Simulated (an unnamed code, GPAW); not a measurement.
# Optical response of a layer of InTe (model structure), part 2 of 2

Aim: how much light one layer of InTe (model structure) absorbs, and at which energies. The cell was made here by substitution or stacking, whether or not such a phase is known. The cell is first relaxed with the unnamed code.

GPAW 26.7.0; DFT, revPBE, plane-wave PAW (GPAW data sets), scalar-relativistic, RPA, optical limit.

So far: Set-up; Relaxation.

## 3. Ground state

The self-consistent density comes first; it also tells whether there is a gap, which decides the occupations and the need for a Drude term.

This step: DFT, revPBE, plane-wave PAW (GPAW data sets), scalar-relativistic, ground state (GPAW 26.7.0).

The cell differs from the one that the last finished run ended in (c 35.071 → 21.307 Å).

The input, gs.py:

```python
from ase import Atoms
from ase.dft.bandgap import bandgap
from gpaw import GPAW, PW, FermiDirac

atoms = Atoms(['Te', 'Te', 'In', 'In'],
              cell=[[4.440329110898, 0.000000002972, 0.000000000000],
                    [-2.220164558023, 3.845437809715, 0.000000000000],
                    [0.000000000000, 0.000000000000, 21.307304560000]],
              scaled_positions=[[0.333333333333, 0.666666666667, 0.631468843000],
                                [0.333333333333, 0.666666666667, 0.368531157000],
                                [1.000000000000, 0.000000000000, 0.566906453000],
                                [1.000000000000, 0.000000000000, 0.433093547000]],
              pbc=[True, True, False])
atoms.calc = GPAW(mode=PW(450), xc='revPBE', kpts={'size': (6, 6, 1), 'gamma': True},
                  occupations=FermiDirac(0.05), maxiter=150, txt='gs.txt')
print('energy (eV)', atoms.get_potential_energy())
print('Fermi level (eV)', atoms.calc.get_fermi_level())
print('valence electrons', atoms.calc.get_number_of_electrons())
print('gap (eV)', bandgap(atoms.calc, output=None)[0])
print('direct gap (eV)', bandgap(atoms.calc, direct=True, output=None)[0])
atoms.calc.write('gs.gpw')
```

Launch:

```sh
$ OMP_NUM_THREADS=1 python gs.py
```

Numbers of over 12 decimals in the logs are rounded to 6 here.

The program printed:

```text
__  _  _
 | _ |_)|_||  |
 |__||  | ||/\| - 26.7.0

Versions:
  Python: 3.12.14
  ASE:    3.29.0
  Numpy:  2.5.5
  Scipy:  1.18.1
  Libxc:  7.0.0

Input parameters:
  mode=PW(ecut=450.000000),
  kpts=MonkhorstPack(size=(6, 6, 1), gamma=True),
  maxiter=150,
  occupations=Occupations(name='fermi-dirac', width=0.05, fixmagmom=False),
  xc=XC(name='revPBE')

Diagonalizing LCAO Hamiltonian
Converting LCAO to pw mode

         Te

                  In

         Te       In

Atoms  # Å, Bohr magnetons
|   | symbol |         x |        y |         z |    initial magnetic moments |
| 0 |     Te | -0.000000 | 2.563625 | 13.454899 | ( 0.0000,  0.0000,  0.0000) |
| 1 |     Te | -0.000000 | 2.563625 |  7.852406 | ( 0.0000,  0.0000,  0.0000) |
| 2 |     In |  4.440329 | 0.000000 | 12.079248 | ( 0.0000,  0.0000,  0.0000) |
| 3 |     In |  4.440329 | 0.000000 |  9.228056 | ( 0.0000,  0.0000,  0.0000) |

Unit cell  # Å
| periodic |         x |        y |         z |   lengths |     angles |
|      yes |  4.440329 | 0.000000 |  0.000000 |  4.440329 |  90.000000 |
|      yes | -2.220165 | 3.845438 |  0.000000 |  4.440329 |  90.000000 |
|       no |  0.000000 | 0.000000 | 21.307305 | 21.307305 | 120.000000 |

Number of symmetries: 12
Symmetry operations  # r_c * U_cc + t_c -> r_c
|    | kind |            matrix            |
|  0 |  σ   |  1, 1, 0,  0,-1, 0,  0, 0, 1 |
|  1 |  C2  |  1, 1, 0,  0,-1, 0,  0, 0,-1 |
|  2 |  E   |  1, 0, 0,  0, 1, 0,  0, 0, 1 |
|  3 |  σ   |  1, 0, 0,  0, 1, 0,  0, 0,-1 |
|  4 |  C3  |  0, 1, 0, -1,-1, 0,  0, 0, 1 |
|  5 |  S3  |  0, 1, 0, -1,-1, 0,  0, 0,-1 |
|  6 |  σ   |  0,-1, 0, -1, 0, 0,  0, 0, 1 |
|  7 |  C2  |  0,-1, 0, -1, 0, 0,  0, 0,-1 |
|  8 |  σ   | -1, 0, 0,  1, 1, 0,  0, 0, 1 |
|  9 |  C2  | -1, 0, 0,  1, 1, 0,  0, 0,-1 |
| 10 |  C3  | -1,-1, 0,  1, 0, 0,  0, 0, 1 |
| 11 |  S3  | -1,-1, 0,  1, 0, 0,  0, 0,-1 |

BZ-sampling:
  Number of BZ points: 36
  Number of IBZ points: 7

  Monkhorst-Pack size: [6, 6, 1]
  Monkhorst-Pack shift: [0.083333, 0.083333, 0.0]

K-points  # in reciprocal-cell coordinates
|   |                                coordinates |     weight |
| 0 | (  0.00000000,   0.00000000,   0.00000000) | 0.02777778 |
| 1 | (  0.16666667,   0.00000000,   0.00000000) | 0.16666667 |
| 2 | (  0.33333333,  -0.16666667,   0.00000000) | 0.16666667 |
| 3 | (  0.33333333,   0.00000000,   0.00000000) | 0.16666667 |
| 4 | (  0.33333333,   0.33333333,   0.00000000) | 0.05555556 |
| 5 | (  0.50000000,   0.33333333,   0.00000000) | 0.33333333 |
| 6 | (  0.50000000,   0.50000000,   0.00000000) | 0.08333333 |

Plane wave coefficients: 7915
Cutoff: 450.000000 eV

Spin-components: 1 (collinear spins)
Bands:           26
Projectors:      22
Spin-degeneracy: 2
Datatype:        complex128

Parallelization:
  kpt:    1
  domain: 1
  band:   1

Density:
  Valence electrons: 38.0
  Components: 1
  Grid points: [ 24  24 105]
  Charge: 0.0  # |e|

Potential:
  Grid points: [ 24  24 105]

species:
  Te:
    name:    Tellurium
    id:
    Z:       52.0
    valence: 6
    core:    46
    charge:  0.0  # [|e|]
    compensation charges:
      type: gauss
      rc: 0.36  # [Å]
      lmax: 2
    cutoffs:
      filter: 2.09  # [Å]
      core: 3.17  # [Å]
    projectors
    | kind |    occ | energy [eV] | rcut [Å] |
    |   5s |  2.000 |     -15.027 |    1.180 |
    |   5p |  4.000 |      -5.913 |    1.196 |
    |    s |        |      12.185 |    1.180 |
    |    p |        |      21.299 |    1.196 |
    |    d |        |       0.000 |    1.238 |

    Using partial waves for Te as LCAO basis

  In:
    name:    Indium
    id:
    Z:       49.0
    valence: 13
    core:    36
    charge:  0.0  # [|e|]
    compensation charges:
      type: gauss
      rc: 0.36  # [Å]
      lmax: 2
    cutoffs:
      filter: 2.09  # [Å]
      core: 2.48  # [Å]
    projectors
    | kind |    occ | energy [eV] | rcut [Å] |
    |   5s |  2.000 |      -8.129 |    1.185 |
    |   5p |  1.000 |      -2.456 |    1.244 |
    |   4d | 10.000 |     -18.611 |    1.148 |
    |    s |        |      19.083 |    1.185 |
    |    p |        |      24.755 |    1.244 |
    |    d |        |       8.601 |    1.148 |

    Using partial waves for In as LCAO basis

Reference energy: -689558.029108  # eV

eigensolver:
  PPCG
  Converge bands: occupied
  niter=2

density mixing:
  MSR1-Mixer
  Pratt-step length: 0.05
  Maximum mixing coefficient: 0.75
  Old densities: 10
  SVD Regularization: 0.005
  Good broyden scale: 1.0
  Trust region scale: 1.0
  Backstep threshold: 4.0
  History deletion threshold: 6.0
  Fourier metric: weight=20.0, sigma=0.015

occupation numbers:
  Fermi-Dirac:
    width: 0.0500  # eV

poisson solver:
  ecut: 3600.000000  # eV

xc functional:
  name: revPBE with 2 nearest neighbor stencil

convergence criteria:
- Maximum [total energy] change in last 3 cyles: 0.0005 eV / valence electron
- Maximum integral of absolute [dens]ity change: 0.0001 electrons / valence electron
- Maximum integral of absolute [eigenst]ate change: 4e-08 eV^2 / valence electron
maximum number of iterations: 150

SCF iterations
|iter     |      energy | eigst |  dens |
|iter:   1||  -12.348642 | -0.35 |       |
|iter:   2||  -12.327764 | -1.97 | -1.28 |
|iter:   3||  -12.284612 | -1.81 | -1.32 |
|iter:   4||  -12.249603 | -2.13 | -1.68 |
|iter:   5||  -12.236576 | -3.07 | -1.99 |
|iter:   6||  -12.237392c| -4.16 | -2.53 |
|iter:   7||  -12.237587c| -4.89 | -3.02 |
|iter:   8||  -12.237594c| -5.73 | -3.97 |
|iter:   9||  -12.237595c| -6.39 | -4.40c|
|iter:  10||  -12.237595c| -7.15 | -4.81c|
|iter:  11||  -12.237595c| -7.52c| -5.26c|

Converged in 11 steps
Energy contributions relative to reference atoms: (reference = -689558.029108)

Energy contributions:
  Kinetic:          36.825228
  Coulomb:         -36.558766
  Zero:              0.815811
  External:          0.000000
  Xc:              -13.319867
  Entropy:          -0.000001
  Spinorbit:         0.000000
  ----------------------------
  Free energy:     -12.237595
  Extrapolated:    -12.237595

dipole moment: (-18.212978, -23.902143, -0.000605)  # |e|*Ang

Fermi level: -1.044
Eigenvalues  # (at kpt = [0.000, 0.000, 0.000])
| band index |      eig [eV] | occ [0-2] |
|          0 |       -15.857 |     2.000 |
|        ... |               |           |
|         11 |       -12.392 |     2.000 |
|         12 |        -6.615 |     2.000 |
|         13 |        -4.542 |     2.000 |
|         14 |        -2.205 |     2.000 |
|         15 |        -2.205 |     2.000 |
|         16 |        -2.099 |     2.000 |
|         17 |        -2.099 |     2.000 |
|         18 |        -1.725 |     2.000 |
|         19 |        -0.473 |     0.000 |
|         20 |         0.433 |     0.000 |
|         21 |         1.964 |     0.000 |
|         22 |         1.964 |     0.000 |
|         23 |         3.107 |     0.000 |
|         24 |         3.107 |     0.000 |
|         25 |         3.171 |     0.000 |

Gap: 1.237 eV
Transition (v -> c):
  (s=0, k=1, n=18, [0.17, 0.00, 0.00]) -> (s=0, k=0, n=19, [0.00, 0.00, 0.00])
Direct/indirect transitions are different
Direct gap: 1.252 eV
Transition at: (s=0, k=0, n=18, [0.00, 0.00, 0.00])
vacuum-level: 3.646  # V

--- standard output ---
energy (eV) -12.237595
Fermi level (eV) -1.044014
valence electrons 38.0
gap (eV) 1.237348
direct gap (eV) 1.251619
```

Read-outs, printed or worked out from the files:

* energy: -12.24 eV
* Fermi energy: -1.044 eV
* gap on the k-mesh: 1.237 eV
* direct gap on the mesh: 1.252 eV
* electrons: 38

There is a gap, 1.24 eV on this mesh (points off the mesh can give less), so no carriers' term is needed.

## 4. Bands for the response

At the fixed density, many empty bands are solved on the mesh of the response, since the spectrum sums over them.

This step: DFT, revPBE, plane-wave PAW (GPAW data sets), scalar-relativistic, bands at fixed density (GPAW 26.7.0).

The input, nscf.py:

```python
from ase.dft.bandgap import bandgap
from gpaw import GPAW, FermiDirac

calc = GPAW('gs.gpw').fixed_density(kpts={'size': (17, 17, 1), 'gamma': True}, nbands=80, convergence={'bands': 74},
                                    occupations=FermiDirac(0.001), txt='nscf.txt')
print('gap (eV)', bandgap(calc, output=None)[0])
print('direct gap (eV)', bandgap(calc, direct=True, output=None)[0])
print('top band over the Fermi level (eV)', min(calc.get_eigenvalues(kpt=k)[73] for k in range(len(calc.get_ibz_k_points()))) - calc.get_fermi_level())
calc.write('full.gpw', mode='all')
```

Launch:

```sh
$ OMP_NUM_THREADS=1 python nscf.py
```

The program printed:

```text
Diagonalizing LCAO Hamiltonian
Converting LCAO to pw mode
convergence criteria:
- Maximum integral of absolute [eigenst]ate change: 4e-08 eV^2 / valence electron
maximum number of iterations: 150

SCF iterations
|iter     |      energy | eigst |  dens |
|iter:   1||             | +3.52 |       |
|iter:   2||             | +2.16 |       |
|iter:   3||             | +1.32 |       |
|iter:   4||             | +0.56 |       |
|iter:   5||             | -0.11 |       |
|iter:   6||             | -0.64 |       |
|iter:   7||             | -1.20 |       |
|iter:   8||             | -1.68 |       |
|iter:   9||             | -2.21 |       |
|iter:  10||             | -2.72 |       |
|iter:  11||             | -3.24 |       |
|iter:  12||             | -3.75 |       |
|iter:  13||             | -4.26 |       |
|iter:  14||             | -4.77 |       |
|iter:  15||             | -5.26 |       |
|iter:  16||             | -5.76 |       |
|iter:  17||             | -6.23 |       |
|iter:  18||             | -6.68 |       |
|iter:  19||             | -7.06 |       |
|iter:  20||             | -7.41c|       |
SCF steps: 20
  __  _  _
 | _ |_)|_||  |
 |__||  | ||/\| - 26.7.0

Versions:
  Python: 3.12.14
  ASE:    3.29.0
  Numpy:  2.5.5
  Scipy:  1.18.1
  Libxc:  7.0.0

Input parameters:
  mode=PW(ecut=450.000000),
  convergence={'bands': 74},
  gpts=array([ 24,  24, 105]),
  kpts=MonkhorstPack(size=(17, 17, 1), gamma=True),
  maxiter=150,
  nbands=80,
  occupations=Occupations(name='fermi-dirac', width=0.001, fixmagmom=False),
  parallel={},
  xc=XC(name='revPBE')

--- standard output ---
gap (eV) 1.201405
direct gap (eV) 1.251619
top band over the Fermi level (eV) 16.396042
```

Numbers from this step:

- gap on the k-mesh: 1.201 eV

## 5. Dielectric function, RPA

Local fields let the induced charge screen the field inside the cell, which as a rule lowers ε, most along directions where the density is uneven.

This step: DFT, revPBE, plane-wave PAW (GPAW data sets), scalar-relativistic, RPA, optical limit (GPAW 26.7.0).

The input, df.py:

```python
from gpaw.response.df import DielectricFunction

df = DielectricFunction('full.gpw', frequencies={'type': 'nonlinear', 'domega0': 0.03, 'omega2': 8},
                        ecut=50,
                        eta=0.1,
                        nbands=74,
                        truncation='2D',
                        txt='df.txt')
for direction in ['x', 'z']:
    df.get_polarizability(xc='RPA', direction=direction, filename=f'df_{direction}.csv')
```

Launch:

```sh
$ OMP_NUM_THREADS=1 python df.py
```

The program printed:

```text
Using integrator: PointIntegrator
NonLinearFrequencyDescriptor(from 0.000 to 32.540 eV, 405 points)
Nonperiodic BCs:  [False False  True]
Using integrator: PointIntegrator
NonLinearFrequencyDescriptor(from 0.000 to 32.540 eV, 405 points)
Nonperiodic BCs:  [False False  True]

Calculating chi0 body with:
    Ground state adapter containing:
    Number of spins: 1
    Number of kpoints: 289
    Number of irreducible kpoints: 33
    Number of completely occupied states: 19
    Number of partially occupied states: 19

    Linear response parametrization:
    q_c: [0.0, 0.0, 0.0]
    Number of frequency points: 405
    Planewave cutoff: 50.0
    Number of bands: 74
    Number of planewaves: 307
    Broadening (eta): 0.1

Integrating chi0 body.

Symmetries of q_c:
    Direct symmetries (Uq -> q): 12
    Indirect symmetries (TUq -> q): 12
In total 24 allowed symmetries.

33 groups of equivalent kpoints. 88.581315% reduction.

Integral kind: spectral function

Calculating chi0 optical extensions with:
    Ground state adapter containing:
    Number of spins: 1
    Number of kpoints: 289
    Number of irreducible kpoints: 33
    Number of completely occupied states: 19
    Number of partially occupied states: 19

    Linear response parametrization:
    Number of frequency points: 405
    Planewave cutoff: 50.0
    Number of bands: 74
    Number of planewaves: 307
    Broadening (eta): 0.1
Integrating chi0 head and wings.

Symmetries of q_c:
    Direct symmetries (Uq -> q): 12
    Indirect symmetries (TUq -> q): 12
In total 24 allowed symmetries.

33 groups of equivalent kpoints. 88.581315% reduction.

Integral kind: spectral function wings
```

Read-outs, printed or worked out from the files:

```
static polarisability along x : 5.180 Å
strongest absorbance peak     : 3.665 eV
peak absorbance               : 22.90 %
```

Some rows of df_x.csv (energy; Re and Im without local fields; Re and Im with them):

```text
0.000000, 6.245301, -0.000000, 5.180366, 0.000000
0.460735, 6.373120, 0.057680, 5.283015, 0.046367
0.943989, 6.847434, 0.151381, 5.665575, 0.122697
1.451455, 8.198148, 0.589078, 6.777319, 0.499856
1.984998, 8.451743, 2.399052, 6.748731, 2.048971
2.546682, 12.396906, 4.494443, 9.436572, 3.168924
3.138794, 4.889573, 11.634213, 4.918902, 8.950079
3.763875, -4.689947, 10.368339, -3.136282, 10.799680
4.424758, -1.763627, 6.211070, -1.230976, 4.894139
5.124608, -0.819614, 7.308025, 0.405898, 5.573177
5.866977, -3.833016, 4.368240, -2.339054, 4.348460
6.655862, -2.803641, 2.071203, -2.411916, 2.359689
7.495775, -1.898665, 1.609217, -1.686689, 1.517308
8.391833, -1.720055, 1.231601, -1.445910, 1.081004
9.349861, -1.592605, 0.900566, -1.131767, 0.946980
10.376517, -1.273530, 0.462527, -1.187355, 0.560495
11.479449, -0.878009, 0.433802, -0.784145, 0.342238
12.667487, -0.887439, 0.351626, -0.592136, 0.401031
13.950874, -0.694934, 0.239531, -0.557265, 0.290098
15.341572, -0.526796, 0.162666, -0.422335, 0.246076
```

The absorbance of the free sheet, E ∥ x has structure finer than the step of the table below, so its rows give means over 0.5 eV, whole bins alone (the curve runs from 0 to 16.3 eV). Peaks (eV: height): 3.68: 22.8, 5.32: 16.8.

Values under the direct gap are tails of Lorentzian lines. The absorbance of the free sheet, E ∥ x by photon energy; means over each step:

```csv
photon energy (eV),"absorbance of the free sheet, E ∥ x (%)"
0.5,0.0182
1.0,0.0959
1.5,0.791
2.0,2.65
2.5,5.27
3.0,13.7
3.5,19.0
4.0,13.9
4.5,12.2
5.0,12.9
5.5,14.7
6.0,12.3
6.5,9.78
7.0,7.49
7.5,6.58
8.0,6.32
8.5,5.71
9.0,4.86
9.5,5.27
10.0,4.80
10.5,3.36
11.0,2.76
11.5,2.37
12.0,2.64
12.5,2.92
13.0,2.87
13.5,2.87
14.0,2.42
14.5,2.23
15.0,2.64
15.5,2.41
16.0,2.37
```

The Im polarisability per area has structure finer than the step of the table below, so its rows give means over 0.5 eV, whole bins alone (the curve runs from 0 to 16.3 eV). Peaks (eV: height): E ∥ x 3.68: 12.9, 5.32: 6.02; E ∥ z 12.42: 1.68.

Values under the direct gap are tails of Lorentzian lines. Im polarisability per area against photon energy; means over each step:

```csv
photon energy (eV),E ∥ x (Å),E ∥ z (Å)
0.5,0.0521,8.1e-4
1.0,0.145,0.00269
1.5,0.795,0.0107
2.0,2.13,0.0149
2.5,3.49,0.0233
3.0,8.42,0.0363
3.5,10.7,0.0635
4.0,6.49,0.0741
4.5,4.89,0.0716
5.0,4.69,0.0850
5.5,5.01,0.0991
6.0,3.70,0.0857
6.5,2.64,0.130
7.0,1.83,0.196
7.5,1.48,0.255
8.0,1.33,0.319
8.5,1.12,0.258
9.0,0.894,0.285
9.5,0.922,0.493
10.0,0.796,0.542
10.5,0.521,0.541
11.0,0.407,0.792
11.5,0.332,1.23
12.0,0.355,1.36
12.5,0.378,1.51
13.0,0.358,1.16
13.5,0.344,1.14
14.0,0.279,0.992
14.5,0.247,0.650
15.0,0.284,0.548
15.5,0.250,0.522
16.0,0.238,0.447
```

Re polarisability per area against photon energy:

```csv
photon energy (eV),E ∥ x (Å),E ∥ z (Å)
0.0,5.18,0.603
0.5,5.30,0.605
1.0,5.74,0.612
1.5,6.96,0.617
2.0,6.78,0.628
2.5,8.87,0.642
3.0,6.81,0.654
3.5,3.73,0.680
4.0,-1.30,0.661
4.5,-0.949,0.659
5.0,0.462,0.718
5.5,-2.14,0.689
6.0,-2.64,0.728
6.5,-2.35,0.798
7.0,-2.33,0.828
7.5,-1.69,0.824
8.0,-1.55,0.823
8.5,-1.36,0.784
9.0,-1.27,0.972
9.5,-1.17,1.03
10.0,-1.32,0.874
10.5,-1.13,0.993
11.0,-0.995,1.11
11.5,-0.781,1.05
12.0,-0.647,0.689
12.5,-0.616,0.212
13.0,-0.622,0.00622
13.5,-0.579,0.0704
14.0,-0.554,-0.274
14.5,-0.465,-0.262
15.0,-0.445,-0.0710
15.5,-0.398,-0.0946
16.0,-0.361,0.114
```

## 6. What came out

| Quantity | Value |
| --- | --- |
| static polarisability along x | 5.18 Å |
| strongest absorbance peak | 3.67 eV |
| peak absorbance | 22.9 % |

**Reading.** At this level (revPBE, RPA) the InTe sheet has a static in-plane polarisability of 5.18 Å and absorbs 3.5 % of green light at normal incidence. In the base run the highest peak of the absorbance is 22.9 % of normally incident light, at 3.67 eV (E ∥ x, up to 16 eV). On the mesh the gap is 1.20 eV and the least direct gap 1.25 eV, so on this mesh the band edges lie at different points. Excitons and phonon-assisted transitions are missing; revPBE gaps are as a rule too small, which pulls the onset down and the polarisability up. Spin-orbit coupling is left out although heavy atoms are present. The sum runs over mesh points, so small or evenly spaced maxima can still be ripples of the mesh. The curves end at 16 eV, about where the summed bands run out. GPAW gives the polarisability directly, with the Coulomb interaction cut off across the sheet. The mesh misses the corner K of the hexagonal zone, so gaps read from it can be too wide where band edges lie there. Besides steps told in other documents, this task had 1 step that the program refused or didn't finish; those not told in a step above aren't shown.

[Machine, clock and banner lines and Python warnings are left out of the logs.]

[Logs are printed without paths, hosts, clocks, repeated set-up lines and the standing remarks that a program may print on its own settings, such as how far it seeks lower states.]

[Hosts, paths, dates, database ids (printed as entryN), source tags and the programs' standing remarks are cut or masked in the printed files.]
